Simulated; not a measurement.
# Charge state +1 of H_i (bond centre, by F) in InF3 (R-3c), part 2 of 2

Aim: the structure, spin and electronic states of H_i (bond centre, by F) in InF3 (R-3c) with charge +1. The model is a cell of 64 host atoms with 1 H put in.

Plane-wave PAW DFT, PBEsol; relaxation and single points of a defect supercell at fixed charge in a uniform background.

So far. Step 2 (Geometry, PBEsol): Among the atoms that came to bonding distance: F29–H65 1.16 Å (from 3.52).

## Step 3: Single point on the relaxed structure

Level of this step: plane-wave PAW DFT, PBEsol; single point of a charged defect supercell on the structure relaxed with PBEsol.

The relaxed structure is kept and the sampling changed to a 2×2×2 shifted mesh. This run also reports how far each state near the gap is spread.

The sampling is now a 2×2×2 shifted mesh.

qp1.point/input.yaml

```yaml
crystal:
  checkpoint: "../qp1.relax.run"
  host: checkpoint
total_charge: 1
basis:
  ecutwfc: 420
  xc_grid: 2
hamiltonian:
  xc: pbesol
kpoints:
  mp_grid: { grid: [2, 2, 2], shift: [0.5, 0.5, 0.5] }
scf:
  occupations: { method: fermi_dirac, width: 0.01 }
  max_iter: 60
output:
  forces: true
  eigenvalues: true
  charged_corrections:
    epsilon: [2.34, 2.34, 2.39]
    static_epsilon: [6.02, 6.02, 6.89]
    defect_position: [0.276073, 0.348927, 0.6875]
  eigenstates: { localisation: true }
  populations: true
  band_densities: [{ bands: [v1, v1] }, { bands: [c1, c1] }]
  write_density: true
  write_potential: true
  volumetric_format: npy
checkpoint:
  read: "../qp1.relax.run"
  write: "../qp1.point.run"
  compress: false
  write_wavefunctions: false
  write_every: 100000
```

Launch:

```bash
> dft run input.yaml --threads 4 --pin off --max-ram 7536MiB --backend cpu --events-out ev --progress --plain --runs-dir out
```

Numbers of over 12 decimals in the logs are rounded to 6 here.

Output:

```text
[...]
crystal.checkpoint: the structure is that of <dir>, a `relax` run, at its step 19: its result, under pbesol at a charge of 1 e; 65 atoms read, 0 with a starting moment; crystal.structure_sha256 for this input is
[...]
Crystal: 65 atoms, lattice volume = 974.261 Å³
Basis set: ecut = 420 eV, 19017 PW (Γ), exchange–correlation on 160×160×160 points (8 copies of the dense FFT grid, shifted against one another)
Bands: 337, of which v1, the nominal top of the filled ones, is band 272 counted from 1 (271 counted from 0)
Symmetry: 1 space group operations
[...]
k-points: 4 of 8 (time reversal used)
[...]
Stability of the state it starts from, as read at its close in the unpolarized treatment: not read negative (Ritz values of 1 − χ₀K, real part plus size of imaginary part, from 1.1 to 1.2, by its mixing steps under no symmetry)
[...]
iter 1 solved again at ethr=4.80e-8 eV; its pass at ethr=3.10e-3 eV (dr2=2.61e-4 eV) is discarded
[...]
SCF iter   5: F=-126873.488919 eV  HF=-126873.488919 eV  |F-HF|=4.86e-9  |Δ(HF+E_count)|=   3.23e-7  Δρ=2.27e-6  dr2=3.43e-8  ethr=1.84e-11  ⟨swp⟩=9.0  Hψ=8262  notcnv=0
SCF 1 converged in 5 iterations: F = -126873.488919 eV  dr2 = 3.43e-8
[...]
SCF converged after 5 iterations
Free energy (F): -126873.488919 eV
[...]
Internal energy: -126873.488919 eV  (E = F + TS)
E sigma→0 (E₀):  -126873.488919 eV
Fermi energy:    3.120027 eV
[...]
--- Forces (eV/Å), atoms counted from 1 ---
  atom   1  In    -0.00098421     0.00351889     0.00304185
  atom   2  In     0.00088733     0.00264348     0.00059186
  [... 7 atoms left out ...]
  atom  10  In    -0.00043950     0.00410415     0.00282589
  atom  11  F      0.00367258    -0.00177139     0.00444524
  atom  12  F     -0.00068582    -0.00346761    -0.00003949
  atom  13  F      0.00033432    -0.00198893    -0.00074650
  atom  14  F      0.00143500    -0.00028018    -0.00124998
  atom  15  F     -0.00371593     0.00209648    -0.00371114
  atom  16  F      0.00296413    -0.00280122    -0.00691479
  [... 12 atoms left out ...]
  atom  29  F     -0.00056429     0.00150121     0.00584578
  [... 27 atoms left out ...]
  atom  57  In    -0.00232653    -0.00611046    -0.00011627
  [... 7 atoms left out ...]
  atom  65  H      0.00168038     0.00123146    -0.00213184
  max |Σ_I F_I| component: 2.74e-6 eV/Å
[...]
F Makov-Payne    = n/a  (the rows are of the electrons' constant alone; dft place-levels tells what screens the charge)
[...]
--- Band table (eV) ---
[...]
[... further k-points left out ...]
--- Löwdin populations: 65 sites ---
  site symbol       q [e]
     0     In     11.5051
     1     In     11.5015
  [... 7 atoms left out ...]
     9     In     11.5018
    10      F      7.4549
    11      F      7.4596
    12      F      7.4543
    13      F      7.4559
    14      F      7.4550
    15      F      7.3874
  [... 12 atoms left out ...]
    28      F      7.3875
  [... 27 atoms left out ...]
    56     In     11.5049
  [... 7 atoms left out ...]
    64      H      0.5528
  spilling = 0.002915 (of n_electrons = 544.000000)
--- Band densities, each state counted as filled ---
  window                                       electrons  max residual (eV)  cut levels
  bands: [v1, v1]                               2.000000             2.8e-9           0
  bands: [c1, c1]                               2.000000             2.2e-4           0
```

Elapsed: 35 s, on 4 threads of Intel Xeon 6975P-C (Granite Rapids), shared host; peak memory 5.4 GiB.

Under PBEsol at a 2×2×2 shifted mesh the largest force component on this structure is 0.01 eV/Å.

States next to the filling edge at the first k-point, on the run's own zero (eigenstates.tsv). The participation number counts the atoms that a state is spread over, of 65; bands count from 0.

| spin | band | energy (eV) | occupation | participation | largest share on | share |
| --- | --- | --- | --- | --- | --- | --- |
| both | 266 | 0.907 | 2.00 | 23.8 | F24 | 0.06 |
| both | 267 | 0.919 | 2.00 | 27.7 | F44 | 0.05 |
| both | 268 | 0.924 | 2.00 | 34.0 | F61 | 0.05 |
| both | 269 | 0.943 | 2.00 | 29.5 | F22 | 0.06 |
| both | 270 | 0.959 | 2.00 | 34.4 | F45 | 0.05 |
| both | 271 | 0.980 | 2.00 | 30.8 | F48 | 0.05 |
| both | 272 | 5.257 | 0.00 | 56.8 | In10 | 0.03 |
| both | 273 | 6.590 | 0.00 | 51.7 | In10 | 0.05 |
| both | 274 | 7.230 | 0.00 | 26.4 | In17 | 0.10 |
| both | 275 | 7.321 | 0.00 | 30.1 | In26 | 0.10 |
| both | 276 | 7.403 | 0.00 | 44.6 | In26 | 0.05 |

Under PBEsol at the first k-point of a 2×2×2 shifted mesh, the highest filled state is spread over 31 of 65 atoms, and the lowest empty one, 4.28 eV above it, is spread over 57 of 65 atoms.

Löwdin populations of the atoms near the centre, and their excess over far atoms of the same element, which can also hold differences between inequivalent host sites (the log counts sites from 0):

| atom | distance from the centre (Å) | electrons | excess |
| --- | --- | --- | --- |
| F16 | 1.15 | 7.387 | -0.070 |
| In10 | 1.18 | 11.502 | -0.001 |
| H65 | 2.02 | 0.553 | - |
| F15 | 2.22 | 7.455 | -0.002 |
| F12 | 2.32 | 7.460 | 0.002 |
| F14 | 2.34 | 7.456 | -0.001 |
| F11 | 2.35 | 7.455 | -0.002 |
| F29 | 3.08 | 7.388 | -0.070 |

Smooth density of the highest filled band in the bc plane at fractional x = 0.276, through the centre, with atoms of In and F and H within 0.45 Å of it.

Ten steps, logarithmic in the rise over the least value, from '0' (0.00 Å⁻³) to '9' (0.11 Å⁻³), each cell a mean:
```
00000000000000000000000000000000
00000000000000000000000000000000
00000000000000000000000000000000
11000000000000000000000000000000
00000000000000000000000000000000
00000001000000000000000100000000
00000001000000000000000110000000
00000000000000100000000000000111
10000000000000010000000000000123
10000001100000000000000000000012
00000001110000000000000000000000
00000000000000000000000000000000
00000000101000000000000000000000
00000001110001110000000111000010
21000000111001233200000011100112
43200000111001245420000011100023
34310011000000124431001100000012
22210023200011112221002320001111
11100012210024321110001221012442
31011211110126863101222111002686
52112443100125996311244310012589
42101344200123476310245531001245
11001133210001211110113431000111
00000011110000010000001211000000
```
Columns run along b (11.5 Å), rows up along c (11.5 Å). Atoms in or near the plane, at fractional coordinates: In at (0.25, 0.25), F at (0.44, 0.12), In at (0.24, 0.76), F at (0.44, 0.66), In at (0.75, 0.25), F at (0.93, 0.12), In at (0.76, 0.74), F at (0.94, 0.62), H at (0.50, 0.75).

Smooth density of the lowest empty band in the bc plane at fractional x = 0.276, through the centre, with atoms of In and F and H within 0.45 Å of it.

Ten even steps from '_' (-1.21 × 1e-2 Å⁻³) to '@' (1.55 × 1e-2 Å⁻³), each cell a mean:
```
================================================================
======++++++====================================================
====++++****++++====================++++++++++++================
====++**##%%%%##**++================++**##%%##****++============
======**##%%##%%@@##++++==============**%%@@%%%%%%##++==========
======++##%%--..++@@%%++====++++++====++%%@@**::==%%##++========
======++**####----##@@**==++++++++++==++**%%%%--__--##**========
==========++**##%%@@@@##++**%%++==++++==++++##%%##**##**==++++==
==============++**%%%%##++==++++============++**%%%%%%**++++**==
==================++****++++====================++******++======
======================++++++========================++++++======
================================================================
================================================================
================================================================
======++++++++========================++++++++==================
======++********++====================++********++==============
======++************++================++**##********++==========
======++**##==::==****++==============++**##==::==****++========
========++****--::++**++================++****--::++**++========
==========++++********++==++==============++++********++==++====
==============++******++==++++================++******++==++++==
==================++++++==========================++++++========
================================================================
================================================================
```
Columns run along b (11.5 Å), rows up along c (11.5 Å). Atoms in or near the plane, at fractional coordinates: In at (0.25, 0.25), F at (0.44, 0.12), In at (0.24, 0.76), F at (0.44, 0.66), In at (0.75, 0.25), F at (0.93, 0.12), In at (0.76, 0.74), F at (0.94, 0.62), H at (0.50, 0.75).

Electrostatic potential energy in the bc plane at fractional x = 0.276, through the centre, with atoms of In and F and H within 0.45 Å of it. With pseudopotentials it is smooth inside the atoms' cores, unlike the true potential.

Ten even steps from '0' (-37 eV) to '9' (11 eV), each cell a mean:
```
99999999999999999999999999999999
99999999999999999999999999999999
99988889999999999999989999999999
99986557899999998998876789999999
99985101478998887788742247899999
99986100037888736888730002689999
99998510005873233789862000278999
99999863124772005899986310157337
69999988767887313899998765577301
49999999988899988999999988888842
89999999999999999999999999999999
99999999999999999999999999999999
99999999999999999999999999999999
99999999999999999999999999999999
99998889999999999999889999999999
99987667899999999998766789999999
99986211478999999998631247999999
99987200027899999998720002789999
99998610004799999999861000478999
99999863113763489999986311376348
89999988666772028999998865677302
79999999988897326999999998889853
99999999999999989999999999999999
99999999999999999999999999999999
```
Columns run along b (11.5 Å; values clipped at the 3rd and 97th percentile), rows up along c (11.5 Å). Atoms in or near the plane, at fractional coordinates: In at (0.25, 0.25), F at (0.44, 0.12), In at (0.24, 0.76), F at (0.44, 0.66), In at (0.75, 0.25), F at (0.93, 0.12), In at (0.76, 0.74), F at (0.94, 0.62), H at (0.50, 0.75).

From the caveats of place-levels on the PBEsol run of this state at a 2×2×2 shifted mesh, each cut to its opening words:

- charge +1: it parts from the run at its places by a charge that spreads by about 3.4 Å along one vector (1.5 Å or more is wide), by its potential at epsilon [2.34, 2.34, [...]
- charge +1: its displacements don't fall off away from the defect: farther atoms stand 0.05 Å off the host's places

## Step 4: Summary of results

| Property | Result |
| --- | --- |
| charge | +1 |
| total moment | none, the run has no spin polarisation |
| energy gained in the first finished relaxation of this state as set up | 11.52 eV, from the start as set up |
| largest displacement from the places given at the start | 2.02 Å |
| neighbours of H65 | F 1.16, F 1.16, F 2.51, F 2.51, In 2.83, In 2.83, F 2.87, F 2.87 Å |
| highest filled state at the first k-point | spread over 31 of 65 atoms |
| lowest empty state at the first k-point | 4.28 eV above it, spread over 57 of 65 atoms |

At charge +1 the cell relaxes by 11.52 eV from its start (a figure that depends in part on that start) in its first finished relaxation; after the last one (PBEsol) atoms stand up to 2.02 Å from the places given at the start; at the first k-point the highest filled state is spread over 31 of 65 atoms and the lowest empty one lies 4.28 eV above it. place-levels (PBEsol) holds charge +1 at 0 μB, and puts (+1/0) at 4.20 eV (with band filling) above the valence top, with a gap of 4.17 eV. The energy fell by 11.522 eV from the randomly displaced start; against the sites as typed, H65 ends farthest off, by 2.02 Å, once the mean shift is taken out. H65 ends 2.02 Å from where it was put, so the defect's name tells the start alone. Against a neutral run at the same places, place-levels reads the difference in charge as wide (3.41 Å where it is widest against the cell, wide from 1.54 Å); the carrier so read can be that of either run. Limits: PBEsol makes the gap too small and tends to spread out bound carriers; spin–orbit coupling, which can matter with heavy atoms, is left out.

[Logs are printed without paths, hosts, clocks, repeated set-up lines and the standing remarks that a program may print on its own settings, such as how far it seeks lower states.]

[Hosts, paths, dates, database ids (printed as entryN), source tags and the programs' standing remarks are cut or masked in the printed files.]

[A defect's name tells the site on which it was built; relaxed atoms can leave that site.]

[For some hosts the program warned that the k-mesh of the response run may be too coarse for force constants and the static dielectric constant; such warnings are not shown here.]
